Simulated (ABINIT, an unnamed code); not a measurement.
# BAs (F-43m): G0W0 on several meshes in ABINIT, part 2 of 2

Aim: the GW shift of BAs (F-43m) against the k mesh.

ABINIT 10.8.3.22 (patched build); LDA and many-body steps on it, plane waves. Known limits of the many-body steps: not at the basis limit; exchange with frozen shells missing; no spin-orbit coupling; coarse k mesh.

So far. Step 4 (4×4×4): The gap on the mesh goes from 1.35 eV to 2.28 eV, a correction of +0.93 eV. Step 5 (Empty states on the mesh, 6×6×6 mesh, 46 bands): On this mesh the gap is 1.245 eV.

## (7) 6×6×6

This step: G0W0 on LDA, plane waves, norm-conserving pseudopotentials.

Contents of run.abi:

```
acell 3*1.0 Angstrom
rprim 
  -0.000000000000 2.388500000000 2.388500000000
  2.388500000000 -0.000000000000 2.388500000000
  2.388500000000 2.388500000000 -0.000000000000
ntypat 2
znucl 5 33
natom 2
typat 1 2
xred 
  0.000000000000 0.000000000000 0.000000000000
  0.250000000000 0.250000000000 0.250000000000
pp_dirpath "pseudos"
pseudos "B.upf, As.upf"
ecut 34
ngkpt 6 6 6
nshiftk 1
shiftk 0 0 0
kptopt 1
chksymbreak 0
istwfk *1
occopt 1
irdwfk 1
optdriver 4
nband 42
gwcalctyp 0
ecutsigx 34
symsigma 1
nkptgw 2
kptgw 
  0.0000000000 0.0000000000 0.0000000000
  0.3333333333 0.3333333333 0.0000000000
bdgw 
  7 12
  8 11
ecuteps 5.2
irdscr 1
ppmodel 1
indata_prefix "in"
outdata_prefix "out"
tmpdata_prefix "tmp"
```

On the command line:

```console
> abinit run.abi > log
```

Numbers of over 12 decimals in the logs are rounded to 6 here.

What it wrote:

```text
.Version 10.8.3.22 of ABINIT. v10.8.2 released Aug 2026.

 Symmetries : space group F-4 3 m (#216); Bravais cF (face-center cubic)
[... echo of the input left out ...]
== DATASET  1 ==================================================================
-   mpi_nproc: 1, omp_nthreads: -1 (-1 if OMP is not activated)

--- !DatasetInfo
iteration_state: {dtset: 1, }
dimensions: {natom: 2, nkpt: 16, mband: 42, nsppol: 1, nspinor: 1, nspden: 1, mpw: 1807, }
cutoff_energies: {ecut:  34.0, pawecutdg:  -1.0, }
electrons: {nelect:   1.80000000E+01, charge:   0.00000000E+00, occopt:   1.00000000E+00, tsmear:   1.00000000E-02, }

 SIGMA: Calculation of the GW corrections

 Based on a program developped by R.W. Godby, V. Olevano, G. Onida, and L. Reining.
 Incorporated in ABINIT by V. Olevano, G.-M. Rignanese, and M. Torrent.
.Using double precision arithmetic ; gwpc =  8

[... cell and pseudopotentials left out ...]
--------------------------------------------------------------------------------

 ==== K-mesh for the wavefunctions ====
 Number of points in the irreducible wedge :    16
[... list of points left out ...]
 Together with 24 symmetry operations and time-reversal symmetry
 yields   216 points in the full Brillouin Zone.

 ==== Q-mesh for screening function ====
 Number of points in the irreducible wedge :    16
[... list of points left out ...]
 Together with 24 symmetry operations and time-reversal symmetry
 yields   216 points in the full Brillouin Zone.

 vcoul_init : cutoff-mode = AUXILIARY_FUNCTION
 q-points for optical limit:   1
     1)      0.000010    0.000020    0.000030
 setmesh: FFT mesh size selected  =    36x   36x   36
          total number of points  =        46656

 Number of electrons calculated from density =   18.0000; Expected =   18.0000
[...]
number of omega for Sigma on real axis              0
 max omega for Sigma on real axis  [eV]           0.00
 zcut for avoiding poles [eV]                     0.10

 EPSILON^-1 parameters (SCR file):
 dimension of the eps^-1 matrix on file            113
 dimension of the eps^-1 matrix used               113
 number of plane-waves for wavefunctions          1807
 number of bands                                    42
 number of q-points in IBZ                          16
 number of frequencies                               2
 number of real frequencies                          1
 number of imag frequencies                          1

 matrix elements of self-energy operator (all in [eV])

 Perturbative Calculation

--- !SelfEnergy_ee
iteration_state: {dtset: 1, }
kpoint     : [   0.000,    0.000,    0.000, ]
spin       : 1
KS_gap     :    3.265
QP_gap     :    4.119
Delta_QP_KS:    0.854
data: !SigmaeeData |
     Band     E0 <VxcDFT>   SigX SigC(E0)      Z dSigC/dE  Sig(E)    E-E0       E
        7   6.440 -13.873 -15.565   1.260   0.805  -0.242 -14.220  -0.348   6.093
        8   6.440 -13.873 -15.565   1.260   0.805  -0.242 -14.220  -0.348   6.093
        9   6.440 -13.873 -15.565   1.260   0.805  -0.242 -14.220  -0.348   6.093
[...]
--- !SelfEnergy_ee
iteration_state: {dtset: 1, }
kpoint     : [   0.333,    0.333,    0.000, ]
spin       : 1
KS_gap     :    4.692
QP_gap     :    5.840
Delta_QP_KS:    1.148
data: !SigmaeeData |
     Band     E0 <VxcDFT>   SigX SigC(E0)      Z dSigC/dE  Sig(E)    E-E0       E
[...]
10   7.685 -11.606  -7.289  -3.652   0.815  -0.227 -11.065   0.541   8.226
       11   9.537 -11.143  -6.122  -4.275   0.814  -0.228 -10.535   0.608  10.145

== END DATASET(S) ==============================================================
================================================================================

 -outvars: echo values of variables after computation  --------
           etotal      0.0000000000E+00
            nband          42
             nkpt          16
          spgroup         216
 [... the other variables as echoed above ...]

 Calculation completed.
```

Numbers from this step:

* G0W0 gap on the points computed: 2.133 eV
* starting gap on the mesh: 1.245 eV
* k of the valence top: 0, 0, 0
* k of the conduction bottom: 0.3333, 0.3333, 0
* Z at the valence top: 0.805
* Z at the conduction bottom: 0.815
* least direct G0W0 gap on the computed points: 4.119 eV

Against G0W0 in ABINIT (4×4×4 mesh, 42 bands, screening to 141.5 eV, Godby-Needs plasmon pole), the gap moves by −0.149 eV.

## (8) Side by side

```
  run   mesh  bands  screening cutoff (eV)  DFT gap (eV)  gap on the mesh (eV)  direct (eV)  ε∞ used
4×4×4  4×4×4     42                  141.5         1.352                 2.282        4.110    14.10
6×6×6  6×6×6     42                  141.5         1.245                 2.133        4.119    10.58
```

## (9) Summary of results

```
4×4×4        : 2.282 eV
6×6×6        : 2.133 eV
known limits : not at the basis limit; exchange with frozen shells missing; no spin-orbit coupling; coarse k mesh
```

**Reading.** 6×6×6: −0.149 eV against 4×4×4, −0.107 eV of it in the start. Bands and cutoff are finite, so the gap is not at the basis limit. The miss can reach some tenths of an eV and take either sign; the mesh is an error of its own. In the G0W0 runs levels were corrected at 2 k points alone, so a gap called «on the mesh» is the least over those, and an edge elsewhere would be missed. A denser mesh or path gives a starting gap of 1.16 eV: the GW mesh misses a band edge, so its gaps are not the fundamental one. The 4×4×4 mesh is coarse for this cell, which bears on the long-range parts of exchange and screening. The norm-conserving file of at least one element keeps a d shell over frozen s and p shells of the same row. Exchange with those shells is missing from the self-energy, an error of 0.3 to 0.9 eV in cases checked, whose sign depends on which edge lies on those atoms. The many-body steps are scalar-relativistic: spin-orbit coupling is not in them.

[Paths, hosts, dates, memory and timing lines, banners, echoed tables and standing remarks are left out of the program output.]

[Logs are printed without paths, hosts, clocks, repeated set-up lines and the standing remarks that a program may print on its own settings, such as how far it seeks lower states.]

[Runs of the session that timed out or met a known fault of the program may be left out.]

[Hosts, paths, dates, database ids (printed as entryN), source tags and the programs' standing remarks are cut or masked in the printed files.]

[G0W0 gaps are taken among the corrected bands and points alone; a level outside them can change the order at an edge.]

[Where the unnamed code stands beside ABINIT at settings called matched, ABINIT's density can come from a denser mesh and the files from another edition; pairs whose starting gaps differed by over 0.03 eV were left out, so agreement reads better than it is.]
